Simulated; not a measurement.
**Al2InN3 (Cmc2_1): the gap up the ladder of methods**

What gap does each level of theory give for Al2InN3 (Cmc2_1), and in what time?

Method: density functionals, hybrids and G0W0, plane waves, PAW.

Most raw output is cut from this account.

In doubt: masses and optical values from hybrid runs of this build are listed as unsure (step 7), which bears on the screening that GW takes from such a start.

## Step 1: The starting structure

The structure is orthorhombic, space group Cmc2_1 (No. 36). The conventional cell has a = 9.760 Å, b = 5.611 Å, c = 5.199 Å, α = 90.00°, β = 90.00°, γ = 90.00°. Nearest to Al lie 4 N at 1.89 to 1.90 Å. In has 4 N at 2.16 to 2.19 Å nearest. Nearest to N lie 3 Al at 1.89 to 1.90 Å and 1 In at 2.16 Å. N has 2 Al at 1.89 Å and 2 In at 2.17 to 2.19 Å nearest. Farther neighbours and most contacts between anions are not listed.

Coordinates:

```cif
data_structure
_symmetry_space_group_name_H-M 'Cmc2_1'
_symmetry_Int_Tables_number 36
_cell_length_a 9.7600
_cell_length_b 5.6110
_cell_length_c 5.1995
_cell_angle_alpha 90.000
_cell_angle_beta 90.000
_cell_angle_gamma 90.000
_cell_volume 284.74
loop_
_atom_site_label
_atom_site_type_symbol
_atom_site_symmetry_multiplicity
_atom_site_Wyckoff_symbol
_atom_site_fract_x
_atom_site_fract_y
_atom_site_fract_z
_atom_site_occupancy
Al1 Al 8 b 0.67172 0.66318 0.49163 1
In1 In 4 a 0.00000 0.67808 0.48638 1
N1 N 8 b 0.68528 0.64830 0.85580 1
N2 N 4 a 0.00000 0.70191 0.90676 1
```

The cell and positions are those that the Materials Project relaxed with its own functionals (PBE, PBE+U or r2SCAN), kept fixed.

The logs state that the PAW files were generated under PBE.

## Step 2: PBE on the 6×6×4 mesh

Levels along a band path and on the mesh show where this functional puts the band edges.

This step: DFT, PBE, plane waves, PAW; PAW set soft_1.

File input.yaml:

```yaml
crystal:
  lattice:
    - [4.8800190524, -2.8055151375, 0.0]
    - [4.8800190524, 2.8055151375, 0.0]
    - [0.0, 0.0, 5.1994618]
  atoms:
    - { symbol: Al, position: [0.00854286, 0.33490025, 0.99162672] }
    - { symbol: Al, position: [0.66509975, 0.99145714, 0.99162672] }
    - { symbol: Al, position: [0.99145714, 0.66509975, 0.49162672] }
    - { symbol: Al, position: [0.33490025, 0.00854286, 0.49162672] }
    - { symbol: In, position: [0.32191553, 0.67808447, 0.98638376] }
    - { symbol: In, position: [0.67808447, 0.32191553, 0.48638376] }
    - { symbol: "N", position: [0.03698256, 0.33358057, 0.35579997] }
    - { symbol: "N", position: [0.66641943, 0.96301744, 0.35579997] }
    - { symbol: "N", position: [0.96301744, 0.66641943, 0.85579997] }
    - { symbol: "N", position: [0.33358057, 0.03698256, 0.85579997] }
    - { symbol: "N", position: [0.29809134, 0.70190866, 0.40676283] }
    - { symbol: "N", position: [0.70190866, 0.29809134, 0.90676283] }
kpoints:
  mp_grid: { grid: [6, 6, 4] }
  band_path:
    path:
      - [[0.0, 0.0, 0.0], [0.5, 0.5, 0.0], [0.33262704, 0.66737296, 0.0]]
      - [[-0.33262704, 0.33262704, 0.0], [0.0, 0.0, 0.0], [0.0, 0.0, 0.5], [-0.33262704, 0.33262704, 0.5]]
      - [[0.33262704, 0.66737296, 0.5], [0.5, 0.5, 0.5], [0.5, 0.5, 0.0]]
      - [[0.0, 0.0, 0.0], [0.0, 0.5, 0.0], [0.0, 0.5, 0.5], [0.0, 0.0, 0.5], [0.5, 0.5, 0.5]]
    npoints: 10
hamiltonian:
  xc: pbe
  pseudopotentials: { kind: paw, paw: { folder: soft_1 } }
scf:
  occupations: { method: fermi_dirac, width: 0.02 }
  n_extra_bands: 8
output:
  eigenvalues: true
  forces: true
  stress: true
  write_density: true
  write_potential: true
  elf: true
  volumetric_format: npy
```

Command:

```bash
$ dft run input.yaml --threads 2 --pin off --max-ram 92160MiB --backend cuda --events-out ev --progress --plain --runs-dir out --devices 1 --max-vram 13GiB
```

Elapsed: 7.1 s, on 1 × NVIDIA H100 80GB HBM3 (shared by 6 runs) with 2 threads of AMD EPYC 7R13 (Zen 3), shared host; peak memory 1 GiB.

Numbers from this step:

```yaml
pressure: 4.375 GPa
filled_bands: 34
gap: 2.292 eV
valence_top_at: Γ
conduction_bottom_at: Γ
least_direct_gap: 2.292 eV
```

Over mesh and path the gap is 2.292 eV, direct, at k = Γ. The pressure in this cell is 4 GPa; the cell is kept.

## Step 3: PBE+SOC on the 6×6×4 mesh

This run has two-component orbitals with spin-orbit coupling.

This step: DFT, PBE with spin-orbit coupling, plane waves, PAW; PAW set soft_1.

Changes to input.yaml since step 2:

```diff
@@ -22,13 +22,20 @@
     path:
-      - [[0.0, 0.0, 0.0], [0.5, 0.5, 0.0], [0.33262704, 0.66737296, 0.0]]
-      - [[-0.33262704, 0.33262704, 0.0], [0.0, 0.0, 0.0], [0.0, 0.0, 0.5], [-0.33262704, 0.33262704, 0.5]]
-      - [[0.33262704, 0.66737296, 0.5], [0.5, 0.5, 0.5], [0.5, 0.5, 0.0]]
-      - [[0.0, 0.0, 0.0], [0.0, 0.5, 0.0], [0.0, 0.5, 0.5], [0.0, 0.0, 0.5], [0.5, 0.5, 0.5]]
-    npoints: 10
+      - [0.0, 0.0, 0.0]
+      - [0.5, 0.5, 0.0]
+      - [0.33262704, 0.66737296, 0.0]
+      - [-0.33262704, 0.33262704, 0.0]
+      - [0.0, 0.0, 0.5]
+      - [-0.33262704, 0.33262704, 0.5]
+      - [0.33262704, 0.66737296, 0.5]
+      - [0.5, 0.5, 0.5]
+    npoints: 1
 hamiltonian:
   xc: pbe
-  pseudopotentials: { kind: paw, paw: { folder: soft_1 } }
+  pseudopotentials: { kind: paw_fr, paw: { folder: soft_1 } }
 scf:
-  occupations: { method: fermi_dirac, width: 0.02 }
-  n_extra_bands: 8
+  occupations: { method: fixed }
+  n_extra_bands: 16
+magnetization:
+  noncollinear: true
+  spin_orbit: true
 output:
@@ -37,5 +44 @@
   stress: true
-  write_density: true
-  write_potential: true
-  elf: true
-  volumetric_format: npy
```

It took 9.1 s on 1 × NVIDIA H100 80GB HBM3 (shared by 6 runs) with 2 threads; peak memory 1 GiB; 9.8 s of CPU time.

Numbers from this step:

```
pressure             : 4.333 GPa
gap                  : 2.292 eV
valence top at       : Γ
conduction bottom at : Γ
least direct gap     : 2.292 eV
```

Over mesh and listed points the gap is 2.292 eV, direct, at k = Γ. The pressure in this cell is 4 GPa; the cell is kept. PBE+SOC against PBE: 2.292 − 2.292 = +0.000 eV, with the same mesh, set of files (read in its fully relativistic form for the spin-orbit run) and cutoff, and both edges at the same k points. The spin-orbit run sees mesh and listed points alone, so its gap is an upper bound: the coupling can move an edge off these points, the more so as this crystal has no centre of inversion, and the change over the zone, its sign included where it is small, is not known.

## Step 4: r2SCAN on the 6×6×4 mesh

r2SCAN is a meta-GGA: it depends on the kinetic-energy density as well as on the density and its gradient.

This step: DFT, r2SCAN, plane waves, PAW; PAW set soft_1.

Changes to input.yaml since step 3:

```diff
@@ -32,10 +32,7 @@
 hamiltonian:
-  xc: pbe
-  pseudopotentials: { kind: paw_fr, paw: { folder: soft_1 } }
+  xc: r2scan
+  pseudopotentials: { kind: paw, paw: { folder: soft_1 } }
 scf:
   occupations: { method: fixed }
-  n_extra_bands: 16
-magnetization:
-  noncollinear: true
-  spin_orbit: true
+  n_extra_bands: 8
 output:
```

It took 8.2 s on 1 × NVIDIA H100 80GB HBM3 (shared by 6 runs) with 2 threads; peak memory 1.1 GiB; 10 s of CPU time.

This step gave:

```
pressure             : -0.005423 GPa
gap                  : 2.738 eV
valence top at       : Γ
conduction bottom at : Γ
least direct gap     : 2.738 eV
```

Over mesh and listed points the gap is 2.738 eV, direct, at k = Γ. r2SCAN against PBE: 2.738 − 2.292 = +0.446 eV. The runs also differ in plane-wave cutoff (420 eV and 500 eV), so how much of this comes from the functional alone is not known.

## Step 5: HSE06 on the 6×6×4 mesh

HSE06 mixes in a quarter of exact exchange at short range.

This step: DFT, HSE06, plane waves, PAW; PAW set soft_1.

Changes to input.yaml since step 4:

```diff
@@ -32,3 +32,3 @@
 hamiltonian:
-  xc: r2scan
+  xc: hse06
   pseudopotentials: { kind: paw, paw: { folder: soft_1 } }
@@ -39,3 +39 @@
   eigenvalues: true
-  forces: true
-  stress: true
```

Wall time 91 s (1 × NVIDIA H100 80GB HBM3 (shared by 6 runs) with 2 threads); peak memory 2.2 GiB.

Numbers from this step:

```
gap                     : 3.499 eV
valence top at          : Γ
conduction bottom at    : Γ
least direct gap        : 3.499 eV
exact-exchange fraction : 0.25
```

Over mesh and listed points the gap is 3.499 eV, direct, at k = Γ. HSE06 against PBE: 3.499 − 2.292 = +1.207 eV, with the same mesh, files and cutoff, and both edges at the same k points.

## Step 6: G0W0@PBE, 6×6×4 mesh, 780 empty bands, screening to 180 eV, PAW set soft_1 files

G0W0 replaces the xc potential by a self-energy built once from the orbitals of the start. Levels are corrected in the window of bands that the input names, at points of the mesh.

This step: G0W0 on PBE, plane waves, PAW; PAW set soft_1.

Changes to input.yaml since step 5:

```diff
@@ -20,15 +20,4 @@
   mp_grid: { grid: [6, 6, 4] }
-  band_path:
-    path:
-      - [0.0, 0.0, 0.0]
-      - [0.5, 0.5, 0.0]
-      - [0.33262704, 0.66737296, 0.0]
-      - [-0.33262704, 0.33262704, 0.0]
-      - [0.0, 0.0, 0.5]
-      - [-0.33262704, 0.33262704, 0.5]
-      - [0.33262704, 0.66737296, 0.5]
-      - [0.5, 0.5, 0.5]
-    npoints: 1
 hamiltonian:
-  xc: hse06
+  xc: pbe
   pseudopotentials: { kind: paw, paw: { folder: soft_1 } }
@@ -36,4 +25,7 @@
   occupations: { method: fixed }
-  n_extra_bands: 8
-output:
-  eigenvalues: true
+gw:
+  n_empty_bands: 780
+  ecut_chi: 180.0
+  qp_bands: [v4, c4]
+  qp_kpoints: band_edges
+  screening: { model: contour_deformation }
```

Wall time 6.2 min (1 × NVIDIA H100 80GB HBM3 (shared by 6 runs) with 2 threads); peak memory 6.5 GiB; 11 min of CPU time.

This step gave:

```
bands summed                                    : 814
RPA ε∞ on this mesh (eigenvalues)               : 5.077, 5.106, 5.337
plane waves in the screening matrix             : 767
G0W0 gap over the corrected points              : 3.519 eV
k of the valence top                            : 0, 0, 0
k of the conduction bottom                      : 0, 0, 0
starting gap on the mesh                        : 2.292 eV
Z at the valence top                            : 0.7624
Z at the conduction bottom                      : 0.8000
least direct G0W0 gap over the corrected points : 3.519 eV
```

Over 35 of 39 irreducible mesh points the G0W0 gap is 3.519 eV, direct, at k = Γ. The PBE gap of this run on the mesh is 2.292 eV. The two states that bound the G0W0 gap lie that far apart at the start, so the correction of the gap is 3.519 − 2.292 = +1.227 eV.

## Step 7: G0W0@HSE06, 6×6×4 mesh, 780 empty bands, screening to 180 eV, PAW set soft_1 files

This step: G0W0 on HSE06, plane waves, PAW; PAW set soft_1.

Changes to input.yaml since step 6:

```diff
@@ -21,3 +21,3 @@
 hamiltonian:
-  xc: pbe
+  xc: hse06
   pseudopotentials: { kind: paw, paw: { folder: soft_1 } }
```

It took 11 min on 1 × NVIDIA H100 80GB HBM3 (shared by 6 runs) with 2 threads; peak memory 7.4 GiB; 16 min of CPU time.

Numbers from this step:

```
bands summed                                    : 814
RPA ε∞ on this mesh (eigenvalues)               : 4.140, 4.153, 4.296
plane waves in the screening matrix             : 767
G0W0 gap over the corrected points              : 4.100 eV
k of the valence top                            : 0, 0, 0
k of the conduction bottom                      : 0, 0, 0
starting gap on the mesh                        : 3.499 eV
Z at the valence top                            : 0.7933
Z at the conduction bottom                      : 0.8278
least direct G0W0 gap over the corrected points : 4.100 eV
```

Over 37 of 39 irreducible mesh points the G0W0 gap is 4.100 eV, direct, at k = Γ. The HSE06 gap of this run on the mesh is 3.499 eV. The two states that bound the G0W0 gap lie that far apart at the start, so the correction of the gap is 4.100 − 3.499 = +0.601 eV. G0W0@HSE06 against G0W0@PBE with 814 bands: 4.100 − 3.519 = +0.581 eV, with the same mesh, files and cutoffs, and both edges at the same k points.

## Step 8: The ladder

Each gap is the least one over the points named; times are wall times on shared hosts, not benchmarks. A G0W0 time includes the run's own self-consistent start. Runs with listed points see these and the mesh alone, so an edge that moves elsewhere is missed. Rows marked * are further runs, not shown as steps, whose inputs differ from the G0W0 step on the same start in the columns given; solver thresholds can differ too.

```csv
level,mesh,"files, cutoff","bands summed, screening",points,gap (eV),valence top,conduction bottom,least direct gap (eV),time
PBE,6×6×4,"soft_1 PAW, 420 eV",-,mesh and path,2.292,Γ,Γ,2.292,7.1 s
PBE+SOC,6×6×4,"soft_1 PAW, 420 eV",-,mesh and listed points,2.292,Γ,Γ,2.292,9.1 s
r2SCAN,6×6×4,"soft_1 PAW, 500 eV",-,mesh and listed points,2.738,Γ,Γ,2.738,8.2 s
HSE06,6×6×4,"soft_1 PAW, 420 eV",-,mesh and listed points,3.499,Γ,Γ,3.499,91 s
G0W0@PBE*,6×6×4,"soft_1 PAW, 420 eV","162, 54 eV",35 of 39 irreducible mesh points,3.226,Γ,Γ,3.226,98 s
G0W0@PBE*,6×6×4,"soft_1 PAW, 420 eV","396, 108 eV",35 of 39 irreducible mesh points,3.443,Γ,Γ,3.443,2.5 min
G0W0@PBE,6×6×4,"soft_1 PAW, 420 eV","814, 180 eV",35 of 39 irreducible mesh points,3.519,Γ,Γ,3.519,6.2 min
G0W0@PBE*,3×3×2,"soft_1 PAW, 420 eV","396, 108 eV",all 8 irreducible mesh points,3.440,Γ,Γ,3.440,19 s
G0W0@HSE06,6×6×4,"soft_1 PAW, 420 eV","814, 180 eV",37 of 39 irreducible mesh points,4.100,Γ,Γ,4.100,11 min
```

## Step 9: Results

```json
{
 "PBE, over mesh and path": "2.292 eV",
 "PBE+SOC, over mesh and listed points": "2.292 eV",
 "r2SCAN, over mesh and listed points": "2.738 eV",
 "HSE06, over mesh and listed points": "3.499 eV",
 "G0W0@PBE (814 bands, 6×6×4), over 35 of 39 irreducible mesh points": "3.519 eV",
 "G0W0@HSE06, over 37 of 39 irreducible mesh points": "4.100 eV",
 "known limits": "finite bands, screening cutoff and k mesh; no spin-orbit coupling in G0W0; d shells not analysed"
}
```

What this shows: The rows run from 2.292 eV (PBE) to 4.100 eV (G0W0@HSE06). They differ in mesh, plane-wave cutoff, bands and screening cutoff of G0W0 and the points over which the gap was sought as well as in level, so only pairs that share these are like for like. PBE+SOC against PBE: 2.292 − 2.292 = +0.000 eV, with the same mesh, set of files (read in its fully relativistic form for the spin-orbit run) and cutoff, and both edges at the same k points. The spin-orbit run sees mesh and listed points alone, so its gap is an upper bound: the coupling can move an edge off these points, the more so as this crystal has no centre of inversion, and the change over the zone, its sign included where it is small, is not known. HSE06 against PBE: 3.499 − 2.292 = +1.207 eV, with the same mesh, files and cutoff, and both edges at the same k points. G0W0@HSE06 against G0W0@PBE with 814 bands: 4.100 − 3.519 = +0.581 eV, with the same mesh, files and cutoffs, and both edges at the same k points. G0W0@PBE (814 bands, 6×6×4) moves the gap of its own start on the mesh by 3.519 − 2.292 = +1.227 eV, between the same two levels. Both edges that PBE shows over mesh and path lie at k points where levels were corrected. Levels at other points were not corrected, so a lower G0W0 gap elsewhere in the zone is not ruled out. G0W0@HSE06 moves the gap of its own start on the mesh by 4.100 − 3.499 = +0.601 eV, between the same two levels. Both edges that HSE06 shows over mesh and listed points lie at k points where levels were corrected. Levels at other points were not corrected, so a lower G0W0 gap elsewhere in the zone is not ruled out. What spin-orbit coupling does to the G0W0 levels was not computed, so no sum with the G0W0 gap is formed. For G0W0@PBE: from 162 bands and 54 eV to 814 bands and 180 eV the gap moves by 3.519 − 3.226 = +0.293 eV (rung by rung 3.226, 3.443, 3.519 eV); bands and screening cutoff rise together, so their parts are not told apart. A line in one over the bands through the two highest rungs gives 3.519 + (3.519 − 3.443) × 396 / (814 − 396) = 3.591 eV, and through the pair below 3.443 + (3.443 − 3.226) × 162 / (396 − 162) = 3.593 eV. The two agree within 0.03 eV and the same two states bound the gap in each rung, so 3.591 eV is taken as an estimate of the limit on this mesh. The other G0W0 rows are shown at one basis each (814 bands), so their distance from the limit is not known here. With the 3×3×2 mesh in place of the 6×6×4 mesh and all else as in the G0W0@PBE row with 396 bands, the gap differs by 3.440 − 3.443 = −0.003 eV, and that of the start by 2.290 − 2.292 = −0.002 eV. The G0W0 runs are scalar-relativistic. One-shot GW is known to converge slowly in bands for compounds with shallow d shells. The cell holds In; the filling of the d shell and its place against the gap were not analysed here. G0W0 is shown with one set of atomic data (soft_1 PAW), so the error from the files is not known here. Failed or unusable runs of this series, left out of the table: G0W0@PBE (6×6×4 mesh, soft_1 PAW files, 420 eV, 780 empty bands) reached its time limit after 14 min.

[Paths, hosts, dates, memory and timing lines, banners, echoed tables and standing remarks are left out of the program output.]

[Logs are printed without paths, hosts, clocks, repeated set-up lines and the standing remarks that a program may print on its own settings, such as how far it seeks lower states.]

[Runs of the session that timed out or met a known fault of the program may be left out.]

[Cells called generated may have been cut or substituted from an entry of the Crystallography Open Database or the Materials Project.]

[Hosts, paths, dates, database ids (printed as entryN), source tags and the programs' standing remarks are cut or masked in the printed files.]

[Where an RPA ε∞ is given, it is that of the G0W0 mesh and is not shown converged in it. Names of k-points follow the symmetry that the program found, which can be lower than the space group named. Band edges on a path are those of the sampled points; other points can move an edge, and change direct to indirect where valleys lie close.]

[Hybrid gaps are those of their k-mesh and are not shown converged in it.]
